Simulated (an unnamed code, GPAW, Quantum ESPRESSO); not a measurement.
# Monolayer T-TiI2: surface electronic structure, part 5 of 7

Aim: the bands that angle-resolved photoemission would see on monolayer T-TiI2, and the vacuum level. Spin–orbit coupling is left out of the bands unless a step names it.

unnamed code, Quantum ESPRESSO 7.5 and GPAW 26.7.0; DFT, LDA, plane-wave PAW, default files, scalar-relativistic (the session's first sound run).

So far, work function, upper face (eV): step 3 (relaxation, LDA) 3.72; step 4 (bands by layer, LDA) 3.72; step 5 (with PBEsol) 3.51; step 7 (Quantum ESPRESSO: planar potential) 3.74.

## (8) Projected DOS and spectra

Level of this step: DFT, LDA, plane waves, ultrasoft GBRV pseudopotentials, scalar-relativistic (Quantum ESPRESSO).

projwfc.x splits the states by atom and shell, which the spectra need, since each shell has its own cross section.

projwfc.in

```
&projwfc
  prefix = 'pes'
  outdir = './tmp'
  filpdos = 'pes'
  ngauss = 0
  degauss = 0.01102
  DeltaE = 0.05
  Emin = -29.36
  Emax = 12.64
/
```

The run is started by

```
$ OMP_NUM_THREADS=1 mpirun -n 4 projwfc.x -in projwfc.in > projwfc.out
```

Output:

```text
[banner, memory and clock lines left out]
Program PROJWFC v.7.5 starts

          URL

     ./tmp/pes.save/

     IMPORTANT: XC functional enforced from input :
     Exchange-correlation= PZ
                           (   1   1   0   0   0   0   0)
     Any further DFT definition will be discarded
     Please, verify this is what you really want

     Check: negative core charge=   -0.000003

     negative rho (up, down):  3.147E-03 0.000E+00

     Gaussian broadening (read from input): ngauss,degauss=   0    0.011020

     Calling projwave ....
     one sub-group per band group will be used

     linear algebra parallelized on   4 procs

  Problem Sizes
  natomwfc =           18
  nx       =            9
  nbnd     =           21
  nkstot   =           19
  npwx     =         1748
  nkb      =           54

     Atomic states used for projection
     (read from pseudopotential files):

     state #   1: atom   1 (I  ), wfc  1 (l=0 m= 1)
     state #   2: atom   1 (I  ), wfc  2 (l=1 m= 1)
     state #   3: atom   1 (I  ), wfc  2 (l=1 m= 2)
     state #   4: atom   1 (I  ), wfc  2 (l=1 m= 3)
     state #   5: atom   2 (Ti ), wfc  1 (l=0 m= 1)
     state #   6: atom   2 (Ti ), wfc  2 (l=1 m= 1)
     state #   7: atom   2 (Ti ), wfc  2 (l=1 m= 2)
     state #   8: atom   2 (Ti ), wfc  2 (l=1 m= 3)
     state #   9: atom   2 (Ti ), wfc  3 (l=0 m= 1)
     state #  10: atom   2 (Ti ), wfc  4 (l=2 m= 1)
     state #  11: atom   2 (Ti ), wfc  4 (l=2 m= 2)
     state #  12: atom   2 (Ti ), wfc  4 (l=2 m= 3)
     state #  13: atom   2 (Ti ), wfc  4 (l=2 m= 4)
     state #  14: atom   2 (Ti ), wfc  4 (l=2 m= 5)
     state #  15: atom   3 (I  ), wfc  1 (l=0 m= 1)
     state #  16: atom   3 (I  ), wfc  2 (l=1 m= 1)
     state #  17: atom   3 (I  ), wfc  2 (l=1 m= 2)
     state #  18: atom   3 (I  ), wfc  2 (l=1 m= 3)

 k =   0.0000000000  0.0000000000  0.0000000000
==== e(   1) =   -56.40794 eV ====
     psi = 0.988*[#   5]+0.005*[#   2]+0.005*[#  16]
    |psi|^2 = 1.000
==== e(   2) =   -33.04036 eV ====
     psi = 0.499*[#   7]+0.499*[#   8]
    |psi|^2 = 0.999
==== e(   3) =   -33.04036 eV ====
     psi = 0.499*[#   7]+0.499*[#   8]
    |psi|^2 = 0.999
==== e(   4) =   -32.93786 eV ====
     psi = 0.993*[#   6]+0.002*[#   1]+0.002*[#  15]
    |psi|^2 = 0.999
==== e(   5) =   -14.55234 eV ====
     psi = 0.384*[#   1]+0.384*[#  15]+0.225*[#   9]+0.003*[#   5]+0.002*[#   2]
          +0.002*[#  16]
    |psi|^2 = 1.000
==== e(   6) =   -13.90973 eV ====
     psi = 0.496*[#   1]+0.496*[#  15]+0.004*[#   6]
    |psi|^2 = 0.998
==== e(   7) =    -5.51541 eV ====
     psi = 0.388*[#   2]+0.388*[#  16]+0.098*[#   9]+0.055*[#  10]+0.028*[#   1]
          +0.028*[#  15]+0.008*[#   5]
    |psi|^2 = 0.992
==== e(   8) =    -3.06835 eV ====
     psi = 0.497*[#   2]+0.497*[#  16]+0.002*[#   6]
    |psi|^2 = 0.997
==== e(   9) =    -3.03708 eV ====
     psi = 0.173*[#   3]+0.173*[#   4]+0.173*[#  17]+0.173*[#  18]+0.103*[#  13]
          +0.103*[#  14]+0.045*[#  11]+0.045*[#  12]
    |psi|^2 = 0.985
==== e(  10) =    -3.03708 eV ====
     psi = 0.173*[#   3]+0.173*[#   4]+0.173*[#  17]+0.173*[#  18]+0.103*[#  13]
          +0.103*[#  14]+0.045*[#  11]+0.045*[#  12]
    |psi|^2 = 0.985
==== e(  11) =    -1.57732 eV ====
     psi = 0.248*[#   3]+0.248*[#   4]+0.248*[#  17]+0.248*[#  18]
    |psi|^2 = 0.994
==== e(  12) =    -1.57732 eV ====
     psi = 0.248*[#   3]+0.248*[#   4]+0.248*[#  17]+0.248*[#  18]
    |psi|^2 = 0.994
==== e(  13) =     0.43921 eV ====
     psi = 0.288*[#  11]+0.288*[#  12]+0.172*[#  13]+0.172*[#  14]
    |psi|^2 = 0.922
==== e(  14) =     0.43921 eV ====
     psi = 0.288*[#  11]+0.288*[#  12]+0.172*[#  13]+0.172*[#  14]
    |psi|^2 = 0.922
==== e(  15) =     0.56113 eV ====
     psi = 0.829*[#  10]+0.025*[#   2]+0.025*[#  16]+0.007*[#   9]+0.002*[#   1]
          +0.002*[#  15]
    |psi|^2 = 0.890
==== e(  16) =     2.26047 eV ====
     psi = 0.194*[#  13]+0.194*[#  14]+0.134*[#  11]+0.134*[#  12]+0.076*[#   3]
          +0.076*[#   4]+0.076*[#  17]+0.076*[#  18]
    |psi|^2 = 0.960
[...]
psi = 0.194*[#  13]+0.194*[#  14]+0.134*[#  11]+0.134*[#  12]+0.076*[#   3]
          +0.076*[#   4]+0.076*[#  17]+0.076*[#  18]
[...]
psi = 0.276*[#   9]+0.036*[#   1]+0.036*[#  15]+0.031*[#   2]+0.031*[#  16]
          +0.007*[#  10]
[...]
psi = 0.110*[#   9]+0.014*[#   1]+0.014*[#  15]+0.013*[#   2]+0.013*[#  16]

[...]
k =   0.0000000000  0.0962250449  0.0000000000
[...]
psi = 0.988*[#   5]+0.005*[#   2]+0.005*[#  16]
[...]
psi = 0.498*[#   7]+0.498*[#   8]
[...]
psi = 0.498*[#   7]+0.498*[#   8]
[...]
psi = 0.993*[#   6]+0.002*[#   1]+0.002*[#  15]
[...]
psi = 0.388*[#   1]+0.388*[#  15]+0.215*[#   9]+0.003*[#   5]+0.002*[#   2]
          +0.002*[#  16]
[...]
psi = 0.494*[#   1]+0.494*[#  15]+0.004*[#   6]
[...]
psi = 0.389*[#   2]+0.389*[#  16]+0.099*[#   9]+0.053*[#  10]+0.028*[#   1]
          +0.028*[#  15]+0.007*[#   5]
[...]
psi = 0.198*[#   2]+0.198*[#  16]+0.102*[#   3]+0.102*[#   4]+0.102*[#  17]
          +0.102*[#  18]+0.064*[#  13]+0.064*[#  14]+0.027*[#  11]+0.027*[#  12]

[...]
psi = 0.176*[#   3]+0.176*[#   4]+0.176*[#  17]+0.176*[#  18]+0.095*[#  13]
          +0.095*[#  14]+0.047*[#  11]+0.047*[#  12]
[...]
psi = 0.296*[#   2]+0.296*[#  16]+0.080*[#   3]+0.080*[#   4]+0.080*[#  17]
          +0.080*[#  18]+0.028*[#  13]+0.028*[#  14]+0.009*[#  11]+0.009*[#  12]
          +0.002*[#   6]
[...]
psi = 0.228*[#   3]+0.228*[#   4]+0.228*[#  17]+0.228*[#  18]+0.016*[#   9]
          +0.015*[#  10]+0.012*[#  11]+0.012*[#  12]+0.007*[#   1]+0.007*[#  15]
          +0.002*[#   2]+0.002*[#  16]+0.001*[#  13]+0.001*[#  14]
[...]
psi = 0.238*[#   3]+0.238*[#   4]+0.238*[#  17]+0.238*[#  18]+0.015*[#  11]
          +0.015*[#  12]+0.003*[#  13]+0.003*[#  14]
[...]
+0.004*[#   2]+0.004*[#   9]+0.004*[#  16]+0.003*[#   3]+0.003*[#   4]
          +0.003*[#  17]+0.003*[#  18]+0.001*[#   1]+0.001*[#  15]
[...]
+0.010*[#   4]+0.010*[#  17]+0.010*[#  18]
[...]
+0.024*[#   2]+0.024*[#  16]+0.009*[#   3]+0.009*[#   4]+0.009*[#  17]
          +0.009*[#  18]
[...]
+0.060*[#   4]+0.060*[#  17]+0.060*[#  18]+0.003*[#   1]+0.003*[#  15]
          +0.002*[#   2]+0.002*[#  16]
[...]
k =   0.0000000000  0.4811252244  0.0000000000
[...]
+0.001*[#  15]
[...]
+0.001*[#  18]
[...]
+0.002*[#   8]
[...]
+0.001*[#   8]
[...]
+0.003*[#   1]+0.003*[#  15]+0.003*[#  10]+0.002*[#   6]
[...]
+0.001*[#   4]+0.001*[#  15]+0.001*[#  17]+0.001*[#  18]
[...]
k =   0.0000000000 -0.5773502693  0.0000000000
[...]
psi = 0.469*[#  13]+0.469*[#  14]+0.019*[#  11]+0.019*[#  12]
[...]
psi = 0.005*[#   2]+0.005*[#  16]
[...]
k =   0.0833333333  0.1443375673  0.0000000000
[...]
psi = 0.988*[#   5]+0.004*[#   2]+0.004*[#  16]
[...]
psi = 0.498*[#   7]+0.498*[#   8]
[...]
psi = 0.498*[#   7]+0.498*[#   8]
[...]
psi = 0.993*[#   6]+0.002*[#   1]+0.002*[#  15]
[...]
psi = 0.009*[#  13]+0.009*[#  14]
[...]
k =   0.0833333333  0.2405626122  0.0000000000
[...]
psi = 0.988*[#   5]+0.003*[#   2]+0.003*[#  16]
[...]
psi = 0.497*[#   7]+0.497*[#   8]+0.001*[#   2]+0.001*[#  16]
[...]
psi = 0.498*[#   7]+0.498*[#   8]
[...]
psi = 0.992*[#   6]+0.001*[#   1]+0.001*[#  15]
[...]
k =   0.0833333333  0.3367876571  0.0000000000
[...]
psi = 0.496*[#   7]+0.496*[#   8]+0.002*[#   2]+0.002*[#  16]
[...]
psi = 0.498*[#   7]+0.498*[#   8]
[...]
k =   0.0833333333  0.4330127019  0.0000000000
[...]
psi = 0.497*[#   7]+0.497*[#   8]
[...]
k =   0.0833333333  0.5292377468  0.0000000000
[...]
k =   0.1666666667  0.2886751346  0.0000000000
[...]
psi = 0.496*[#   7]+0.496*[#   8]+0.002*[#   2]+0.002*[#  16]
[...]
psi = 0.498*[#   7]+0.498*[#   8]
[...]
k =   0.1666666667  0.3849001795  0.0000000000
[...]
psi = 0.497*[#   7]+0.497*[#   8]
[...]
k =   0.1666666667  0.4811252244  0.0000000000
[...]
psi = 0.497*[#   7]+0.497*[#   8]
[...]
+0.002*[#  18]+0.002*[#  13]+0.002*[#  14]
[...]
k =   0.1666666667  0.5773502693  0.0000000000
[...]
psi = 0.497*[#   7]+0.497*[#   8]
[...]
+0.014*[#  17]+0.014*[#  18]+0.006*[#   1]+0.006*[#  15]
[...]
+0.003*[#  12]
[...]
+0.002*[#  18]+0.002*[#  11]+0.002*[#  12]
[...]
+0.004*[#  18]+0.003*[#  13]+0.003*[#  14]
[...]
k =   0.2500000000  0.4330127019  0.0000000000
[...]
+0.001*[#  15]
[...]
psi = 0.497*[#   7]+0.497*[#   8]
[...]
+0.004*[#  14]
[...]
+0.013*[#  15]+0.005*[#  10]+0.005*[#   5]
[...]
+0.002*[#   6]+0.002*[#   7]+0.002*[#   8]
[...]
+0.017*[#  14]+0.007*[#  10]+0.003*[#   1]+0.003*[#  15]
[...]
+0.047*[#  12]+0.004*[#   2]+0.004*[#  16]+0.003*[#   6]
[...]
+0.005*[#   1]+0.005*[#  15]+0.002*[#   6]
[...]
+0.006*[#  14]+0.003*[#   1]+0.003*[#  15]+0.003*[#   9]
[...]
psi = 0.017*[#  13]+0.017*[#  14]+0.007*[#  11]+0.007*[#  12]
[...]
k =   0.2500000000  0.5292377468  0.0000000000
[...]
+0.001*[#  15]
[...]
psi = 0.496*[#   7]+0.496*[#   8]+0.001*[#   2]+0.001*[#  16]
[...]
+0.001*[#   8]
[...]
+0.004*[#  14]+0.001*[#   9]+0.001*[#   2]+0.001*[#  16]
[...]
+0.005*[#   9]+0.004*[#   1]+0.004*[#  15]+0.003*[#  10]
[...]
+0.005*[#   1]+0.005*[#  15]+0.001*[#   9]
[...]
+0.012*[#  10]+0.004*[#   1]+0.004*[#  15]+0.002*[#   9]
[...]
+0.008*[#   1]+0.008*[#  15]+0.006*[#  10]+0.005*[#   9]
[...]
+0.003*[#   5]+0.002*[#   1]+0.002*[#  15]
[...]
+0.002*[#  14]
[...]
k =   0.3333333333  0.5773502692  0.0000000000
[...]
psi = 0.495*[#   7]+0.495*[#   8]+0.002*[#   2]+0.002*[#  16]
[...]
psi = 0.495*[#   7]+0.495*[#   8]+0.002*[#   2]+0.002*[#  16]
[...]
+0.019*[#  10]+0.006*[#   5]
[...]
+0.051*[#  16]+0.029*[#  11]+0.029*[#  12]+0.006*[#  13]+0.006*[#  14]
          +0.003*[#   7]+0.003*[#   8]
[...]
+0.051*[#  16]+0.029*[#  11]+0.029*[#  12]+0.006*[#  13]+0.006*[#  14]
          +0.003*[#   7]+0.003*[#   8]
[...]
+0.030*[#  14]+0.021*[#   3]+0.021*[#   4]+0.021*[#  17]+0.021*[#  18]
          +0.005*[#   1]+0.005*[#  15]
[...]
psi = 0.386*[#   2]+0.386*[#  16]+0.035*[#  11]+0.035*[#  12]+0.030*[#  13]
          +0.030*[#  14]+0.021*[#   3]+0.021*[#   4]+0.021*[#  17]+0.021*[#  18]
          +0.005*[#   1]+0.005*[#  15]
[...]
psi = 0.884*[#  10]+0.037*[#   9]
[...]
==== e(  14) =     1.08347 eV ====
     psi = 0.329*[#  13]+0.329*[#  14]+0.105*[#  11]+0.105*[#  12]+0.014*[#   2]
          +0.014*[#  16]+0.010*[#   3]+0.010*[#   4]+0.010*[#  17]+0.010*[#  18]

    |psi|^2 = 0.934
==== e(  15) =     1.08347 eV ====
     psi = 0.329*[#  13]+0.329*[#  14]+0.105*[#  11]+0.105*[#  12]+0.014*[#   2]
          +0.014*[#  16]+0.010*[#   3]+0.010*[#   4]+0.010*[#  17]+0.010*[#  18]

    |psi|^2 = 0.934
==== e(  16) =     2.09896 eV ====
     psi = 0.275*[#  11]+0.275*[#  12]+0.102*[#  13]+0.102*[#  14]+0.037*[#   2]
          +0.037*[#  16]+0.016*[#   3]+0.016*[#   4]+0.016*[#  17]+0.016*[#  18]
          +0.006*[#   1]+0.006*[#  15]
    |psi|^2 = 0.906
==== e(  17) =     2.09896 eV ====
     psi = 0.275*[#  11]+0.275*[#  12]+0.102*[#  13]+0.102*[#  14]+0.037*[#   2]
          +0.037*[#  16]+0.016*[#   3]+0.016*[#   4]+0.016*[#  17]+0.016*[#  18]
          +0.006*[#   1]+0.006*[#  15]
    |psi|^2 = 0.906
==== e(  18) =     4.42570 eV ====
     psi = 0.446*[#   9]+0.051*[#  10]+0.039*[#   3]+0.039*[#   4]+0.039*[#  17]
          +0.039*[#  18]+0.003*[#   5]
    |psi|^2 = 0.657
==== e(  19) =     5.38817 eV ====
     psi = 0.035*[#  11]+0.035*[#  12]+0.008*[#   2]+0.008*[#  16]+0.003*[#  13]
          +0.003*[#  14]
    |psi|^2 = 0.092
==== e(  20) =     5.38817 eV ====
     psi = 0.035*[#  11]+0.035*[#  12]+0.008*[#   2]+0.008*[#  16]+0.003*[#  13]
          +0.003*[#  14]
    |psi|^2 = 0.092
==== e(  21) =     6.38359 eV ====

    |psi|^2 = 0.001

Lowdin Charges:

     Atom #   1: total charge =   7.1968, s =  1.9276,
     Atom #   1: total charge =   7.1968, p =  5.2692, pz=  1.7815, px=  1.7439, py=  1.7439,
     Atom #   1: total charge =   7.1968, d =  0.0000, dz2=  0.0000, dxz=  0.0000, dyz=  0.0000, dx2-y2=  0.0000, dxy=  0.0000,
     Atom #   2: total charge =  11.2106, s =  2.5053,
     Atom #   2: total charge =  11.2106, p =  5.9951, pz=  1.9986, px=  1.9983, py=  1.9983,
     Atom #   2: total charge =  11.2106, d =  2.7102, dz2=  0.6128, dxz=  0.5413, dyz=  0.5413, dx2-y2=  0.5074, dxy=  0.5074,
     Atom #   3: total charge =   7.1968, s =  1.9276,
     Atom #   3: total charge =   7.1968, p =  5.2692, pz=  1.7815, px=  1.7439, py=  1.7439,
     Atom #   3: total charge =   7.1968, d =  0.0000, dz2=  0.0000, dxz=  0.0000, dyz=  0.0000, dx2-y2=  0.0000, dxy=  0.0000,
     Spilling Parameter:   0.0152
```

Numbers from this step:

```
share of occupied states in no projected shell : 0.0215 of the occupied states in the window
DOS at the Fermi level                         : 3.042 states/eV/cell
```

[end of part 5 of 7]

[Logs are printed without paths, hosts, clocks, repeated set-up lines and the standing remarks that a program may print on its own settings, such as how far it seeks lower states.]

[Hosts, paths, dates, database ids (printed as entryN), source tags and the programs' standing remarks are cut or masked in the printed files.]

[Maps of the electrostatic potential energy from the unnamed code leave out the sawtooth potential of an applied field or a dipole correction, so their vacuum need not be flat; work functions include it.]
